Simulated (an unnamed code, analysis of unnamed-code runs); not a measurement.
# Na2MoO4 (Fd-3m): Na_i (8-fold void), q = −1, part 2 of 2

One charge state (−1) of a self-interstitial in Na2MoO4 (Fd-3m), run in a cell of 56 host atoms with 1 Na put in.

unnamed code; plane-wave PAW DFT, PBEsol; relaxation and single points of a defect supercell at fixed charge in a uniform background.

So far: The structure; Relaxation, PBEsol.

## (3) Single point

Level of this step: plane-wave PAW DFT, PBEsol; single point of a charged defect supercell on the structure relaxed with PBEsol; PAW set soft_1 (unnamed code).

This run also reports how far each state near the gap is spread.

The input, qm1.point/input.yaml:

```yaml
crystal:
  checkpoint: "../qm1.relax_smeared.run"
  host: checkpoint
total_charge: -1
basis:
  ecutwfc: 420
  xc_grid: 2
hamiltonian:
  xc: pbesol
  pseudopotentials: { kind: paw, paw: { folder: soft_1 }, xc_functional: pbe }
kpoints:
  mp_grid: { grid: [1, 1, 1] }
scf:
  occupations: { method: fermi_dirac, width: 0.01 }
  max_iter: 100
output:
  forces: true
  eigenvalues: true
  charged_corrections:
    epsilon: 2.94
    static_epsilon: 6.43
    defect_position: [0.0, 1.0, 0.0]
  eigenstates: { localisation: true }
  populations: true
  band_densities: [{ bands: [v1, v1] }, { bands: [c1, c1] }]
  write_density: true
  write_potential: true
  volumetric_format: npy
  elf: true
checkpoint:
  read: "../qm1.relax_smeared.run"
  write: "../qm1.point.run"
  compress: false
  write_wavefunctions: false
  write_every: 100000
```

Run with:

```sh
dft run input.yaml --threads 4 --pin off --max-ram 7536MiB --backend cpu --events-out ev --progress --plain --runs-dir out
```

Numbers of over 12 decimals in the logs are rounded to 6 here.

The log of the run:

```text
[...]
crystal.checkpoint: the structure is that of <dir>, a `relax` run, at its step 6: its result, under pbesol at a charge of -1 e; 57 atoms read, 0 with a starting moment; crystal.structure_sha256 for this input is
[...]
Crystal: 57 atoms, lattice volume = 750.087 Å³
Basis set: ecut = 420 eV, 14771 PW (Γ), exchange–correlation on 128×128×128 points (8 copies of the dense FFT grid, shifted against one another)
Bands: 286, of which v1, the nominal top of the filled ones, is band 229 counted from 1 (228 counted from 0)
Symmetry: 1 space group operations
[...]
k-points: 1
[...]
Stability of the state it starts from, as read at its close in the unpolarized treatment: not read negative (Ritz values of 1 − χ₀K, real part plus size of imaginary part, from 1.1 to 1.1, by its mixing steps under no symmetry)
[...]
SCF iter   1: F=—  HF=-82239.762066 eV  |F-HF|=—  |Δ(HF+E_count)|=         —  Δρ=2.66e-6  dr2=8.81e-8  ethr=6.08e-11  ⟨swp⟩=3.0  Hψ=451  notcnv=0
[...]
SCF iter   2: F=-82239.762066 eV  HF=-82239.762066 eV  |F-HF|=4.09e-8  |Δ(HF+E_count)|=  7.28e-11  Δρ=2.47e-6  dr2=4.83e-8  ethr=1.92e-11  ⟨swp⟩=6.0  Hψ=1350  notcnv=0
SCF 1 converged in 2 iterations: F = -82239.762066 eV  dr2 = 4.83e-8
[...]
SCF converged after 2 iterations
Free energy (F): -82239.762066 eV
[...]
Internal energy: -82239.727012 eV  (E = F + TS)
E sigma→0 (E₀):  -82239.744539 eV
Entropy (-TS):   -0.035055 eV (-0.615 meV/atom)
Fermi energy:    8.836102 eV
[...]
--- Forces (eV/Å), atoms counted from 1 ---
  atom   1  Na    -0.00056967    -0.00008157     0.00033836
  atom   2  Na    -0.00001105    -0.00017186    -0.00019718
  [... 3 atoms left out ...]
  atom   6  Na     0.00035626     0.00005049    -0.00002125
  [... 5 atoms left out ...]
  atom  12  Na    -0.00003407     0.00039128    -0.00029297
  [... 2 atoms left out ...]
  atom  15  Na     0.00007443    -0.00001184     0.00035764
  [... 12 atoms left out ...]
  atom  28  O     -0.00067690    -0.00009219     0.00032495
  [... 8 atoms left out ...]
  atom  37  O     -0.00037641     0.00029446    -0.00031765
  [... 3 atoms left out ...]
  atom  41  O     -0.00002801    -0.00016333    -0.00065775
  [... 4 atoms left out ...]
  atom  46  O     -0.00015720     0.00006011    -0.00000802
  [... 8 atoms left out ...]
  atom  55  O      0.00070027     0.00005303    -0.00033469
  [... 1 atom left out ...]
  atom  57  Na     0.00011226    -0.00000400    -0.00006131
  max |Σ_I F_I| component: 5.46e-5 eV/Å
--- Charged-cell corrections in eV (Makov–Payne, q = -1.000 e, ε = 2.940 of the electrons, 6.430 with the ions) ---
[...]
E_corr1          = +0.764731  (monopole, q²α_M/2εL)
  F Makov-Payne    = n/a  (the rows are of the electrons' constant alone; dft place-levels tells what screens the charge)
[...]
--- Band table (eV) ---
[...]
--- Löwdin populations: 57 sites ---
  site symbol       q [e]
     0     Na      8.2593
     1     Na      8.2681
  [... 3 atoms left out ...]
     5     Na      8.2594
  [... 5 atoms left out ...]
    11     Na      8.2593
  [... 2 atoms left out ...]
    14     Na      8.2593
  [... 12 atoms left out ...]
    27      O      6.7847
  [... 8 atoms left out ...]
    36      O      6.7380
  [... 3 atoms left out ...]
    40      O      6.7848
  [... 4 atoms left out ...]
    45      O      6.7847
  [... 8 atoms left out ...]
    54      O      6.7841
  [... 1 atom left out ...]
    56     Na      8.2472
  spilling = 0.004991 (of n_electrons = 458.000000)
--- Band densities, each state counted as filled ---
  window                                       electrons  max residual (eV)  cut levels
  bands: [v1, v1]                               2.000000             3.2e-9           1
  bands: [c1, c1]                               2.000000             3.2e-9           1
```

Run time: 7.3 s. Hardware: 4 threads of Arm Neoverse N1, shared host; peak memory 0.91 GiB; 26 s of CPU time.

From eigenstates.tsv, first k-point; energies on the run's zero. The participation number counts the atoms that a state is spread over, of 57; bands count from 0.

```tsv
spin	band	energy (eV)	occupation	participation	largest share on	share
both	224	4.317	2.00	23.0	O54	0.07
both	225	4.380	2.00	25.5	O43	0.05
both	226	4.380	2.00	27.1	O44	0.05
both	227	4.380	2.00	26.5	O53	0.06
both	228	8.838	0.92	20.2	Mo21	0.08
both	229	8.838	0.92	20.2	Mo24	0.08
both	230	8.866	0.09	8.9	Mo17	0.18
both	231	8.882	0.02	8.9	Mo24	0.19
both	232	8.882	0.02	9.7	Mo23	0.20
both	233	8.882	0.02	9.5	Mo23	0.21
both	234	8.910	0.00	9.9	Mo20	0.21
```

Löwdin populations of the atoms near the centre, and their excess over far atoms of the same element, which can also hold differences between inequivalent host sites (the log counts sites from 0):

```tsv
atom	distance from the centre (Å)	electrons	excess
Na57	0.00	8.247	-0.021
O41	2.12	6.785	0.060
O55	2.13	6.784	0.059
O46	2.13	6.785	0.060
O28	2.13	6.785	0.060
Na1	2.33	8.259	-0.009
Na15	2.34	8.259	-0.009
Na6	2.34	8.259	-0.009
```

Valence density in the ac plane at fractional y = 0.000, through the centre, with atoms of Mo and Na within 0.45 Å of it. It is the smooth field of the valence electrons, not physical close to the nuclei.

Ten steps, logarithmic in the rise over the least value, from '_' (0 e/Å³) to '@' (20 e/Å³), each cell a mean:
```
@@**::____________..==**####++--..____________==%%
==::..__________....::==++++--::..____________..--
________________....::::::::::::..________________
__________________................________________
__________________________________________________
__________________________________________________
__________________________________________________
____________________________________________..____
..........________________________________........
==--::....________________________________..::::==
##**--....________________________________..::==**
####==::__________________________________..--**##
##**==..__________________________________..::++##
++==--....________________________________..::--++
::::::....________________________________....::::
........__________________________________........
__________________________________________________
__________________________________________________
__________________________________________________
____________________..______....__________________
________________..................________________
::..____________....::--====--::..______________..
##==..____________..--++##**++::..____________::**
@@##::____________..==######**--..__________..==@@
```
Columns run along a (9.1 Å), rows up along c (9.1 Å). Atoms in or near the plane, at fractional coordinates: Mo at (0.00, 0.50), Mo at (0.50, 0.00), Na at (0.00, 0.00).

Electrostatic potential energy in the ac plane at fractional y = 0.000, through the centre, with atoms of Mo and Na within 0.45 Å of it. With pseudopotentials it is smooth inside the atoms' cores, unlike the true potential.

Ten even steps from '_' (-54 eV) to '@' (11 eV), each cell a mean:
```
__--%%@@@@@@@@@@@@%%++______::##@@@@@@@@@@@@%%**__
++##%%@@@@@@@@@@@@@@##==::::++%%@@@@@@@@@@@@@@%%**
%%@@@@@@@@@@@@@@@@@@%%%%####%%@@@@@@@@@@@@@@@@@@@@
@@@@@@@@@@@@@@@@@@@@@@@@@@@@@@@@@@@@@@@@@@@@@@@@@@
@@@@@@@@@@@@@@@@@@@@@@@@@@@@@@@@@@@@@@@@@@@@@@@@@@
@@@@@@@@@@@@@@@@@@@@@@@@@@@@@@@@@@@@@@@@@@@@@@@@@@
@@@@@@@@@@@@@@@@@@@@@@@@@@@@@@@@@@@@@@@@@@@@@@@@@@
@@@@@@@@@@@@@@@@@@@@@@@@@@@@@@@@@@@@@@@@@@@@@@@@@@
%%%%@@@@@@@@@@@@@@@@@@@@@@@@@@@@@@@@@@@@@@@@@@@@%%
==**%%@@@@@@@@@@@@@@@@@@@@@@@@@@@@@@@@@@@@@@%%##++
__..**%%@@@@@@@@@@@@@@@@@@@@@@@@@@@@@@@@@@@@##==__
____==%%@@@@@@@@@@@@@@@@@@@@@@@@@@@@@@@@@@@@**..__
____==%%@@@@@@@@@@@@@@@@@@@@@@@@@@@@@@@@@@@@##::__
::==##@@@@@@@@@@@@@@@@@@@@@@@@@@@@@@@@@@@@@@%%++::
##%%%%@@@@@@@@@@@@@@@@@@@@@@@@@@@@@@@@@@@@@@@@%%##
@@@@@@@@@@@@@@@@@@@@@@@@@@@@@@@@@@@@@@@@@@@@@@@@@@
@@@@@@@@@@@@@@@@@@@@@@@@@@@@@@@@@@@@@@@@@@@@@@@@@@
@@@@@@@@@@@@@@@@@@@@@@@@@@@@@@@@@@@@@@@@@@@@@@@@@@
@@@@@@@@@@@@@@@@@@@@@@@@@@@@@@@@@@@@@@@@@@@@@@@@@@
@@@@@@@@@@@@@@@@@@@@@@@@@@@@@@@@@@@@@@@@@@@@@@@@@@
@@@@@@@@@@@@@@@@@@@@@@@@%%%%@@@@@@@@@@@@@@@@@@@@@@
%%%%@@@@@@@@@@@@@@@@%%**==++##%%@@@@@@@@@@@@@@%%%%
::++%%@@@@@@@@@@@@%%**..____--##@@@@@@@@@@@@@@##--
__..##@@@@@@@@@@@@%%==______..**@@@@@@@@@@@@%%++__
```
Columns run along a (9.1 Å; values clipped at the 3rd and 97th percentile), rows up along c (9.1 Å). Atoms in or near the plane, at fractional coordinates: Mo at (0.00, 0.50), Mo at (0.50, 0.00), Na at (0.00, 0.00).

ELF in the ac plane at fractional y = 0.000, through the centre, with atoms of Mo and Na within 0.45 Å of it. It is the smooth field of the valence electrons, not physical close to the nuclei.

Values, 13 rows by 16 columns, each cell a mean:
```
0.46 0.18 0.07 0.04 0.05 0.20 0.27 0.60 0.63 0.38 0.23 0.09 0.03 0.07 0.08 0.43
0.05 0.13 0.21 0.09 0.06 0.37 0.44 0.22 0.20 0.36 0.47 0.13 0.05 0.16 0.16 0.06
0.03 0.08 0.09 0.05 0.02 0.10 0.18 0.10 0.07 0.18 0.15 0.04 0.03 0.08 0.09 0.04
0.04 0.09 0.08 0.03 0.03 0.05 0.04 0.02 0.02 0.03 0.05 0.03 0.02 0.06 0.10 0.06
0.15 0.35 0.43 0.12 0.04 0.08 0.06 0.03 0.02 0.04 0.07 0.05 0.06 0.35 0.44 0.19
0.58 0.32 0.30 0.12 0.03 0.04 0.03 0.02 0.02 0.03 0.04 0.03 0.06 0.28 0.28 0.52
0.59 0.48 0.14 0.06 0.01 0.02 0.02 0.01 0.01 0.02 0.02 0.02 0.03 0.12 0.29 0.66
0.45 0.30 0.40 0.15 0.03 0.05 0.04 0.02 0.02 0.03 0.05 0.04 0.06 0.34 0.32 0.38
0.12 0.33 0.35 0.09 0.04 0.08 0.05 0.03 0.02 0.05 0.08 0.06 0.04 0.26 0.37 0.17
0.03 0.05 0.04 0.02 0.02 0.03 0.04 0.02 0.02 0.03 0.04 0.03 0.02 0.04 0.05 0.03
0.03 0.11 0.13 0.06 0.03 0.19 0.31 0.15 0.10 0.27 0.25 0.06 0.04 0.12 0.14 0.05
0.15 0.09 0.18 0.08 0.06 0.37 0.39 0.29 0.31 0.31 0.43 0.14 0.05 0.17 0.14 0.11
0.45 0.26 0.04 0.03 0.04 0.14 0.29 0.65 0.61 0.45 0.16 0.07 0.02 0.04 0.11 0.48
```
Columns run along a (9.1 Å), rows up along c (9.1 Å). Atoms in or near the plane, at fractional coordinates: Mo at (0.00, 0.50), Mo at (0.50, 0.00), Na at (0.00, 0.00).

From the caveats of place-levels on the PBEsol run of this state at the zone centre alone, each cut to its opening words:

- charge −1: it parts from the run at its places by a charge that spreads by about 4.4 Å along one vector (1.6 Å or more is wide), by its potential at epsilon 2.94, taken [...]
- charge −1: its only k-point is the zone centre, where a defect's energies can be off by tenths of an eV or more
- charge −1: its displacements don't fall off away from the defect: farther atoms stand 0.011 Å off the host's places

## (4) Results

| Quantity | Value |
| --- | --- |
| charge | −1 |
| total moment | none, the run has no spin polarisation |
| energy over the lowest state of this charge, uncorrected | 0.07 eV |
| energy gained in the first finished relaxation of this state as set up | 3.44 eV, from the start as set up |
| largest displacement from the places given at the start | 0.37 Å |
| neighbours of Na57 | O 2.13, O 2.13, O 2.13, O 2.13, Na 2.34, Na 2.34, Na 2.34, Na 2.34 Å |
| states at the filling edge | filled in part |

At charge −1 the cell relaxes by 3.44 eV from its start (a figure that depends in part on that start) in its first finished relaxation; after the last one (PBEsol) atoms stand up to 0.37 Å from the places given at the start. place-levels (PBEsol) holds charge −1 at 2 μB (lowest) and 0 μB (0.07 eV over the lowest), and puts (0/−1) at 4.46 eV (with band filling) above the valence top, with a gap of 4.45 eV. Another run of this charge, with another spin or start, lies 0.07 eV lower under PBEsol at the zone centre alone, a margin that sampling or further relaxation can turn. The energy fell by 3.436 eV from the randomly displaced start; against the sites as typed, Na12 ends farthest off, by 0.37 Å, once the mean shift is taken out. Under PBEsol at the zone centre alone, some levels at the filling edge are filled in part, under a smearing of 0.01 eV. Limits: sampling at the zone centre alone can move energies of charged and open-shell states by tenths of an eV or more in cells of this size; PBEsol makes the gap too small and tends to spread out bound carriers.

[Logs are printed without paths, hosts, clocks, repeated set-up lines and the standing remarks that a program may print on its own settings, such as how far it seeks lower states.]

[Hosts, paths, dates, database ids (printed as entryN), source tags and the programs' standing remarks are cut or masked in the printed files.]

[A defect's name tells the site on which it was built; relaxed atoms can leave that site.]

[For some hosts the program warned that the k-mesh of the response run may be too coarse for force constants and the static dielectric constant; such warnings are not shown here.]
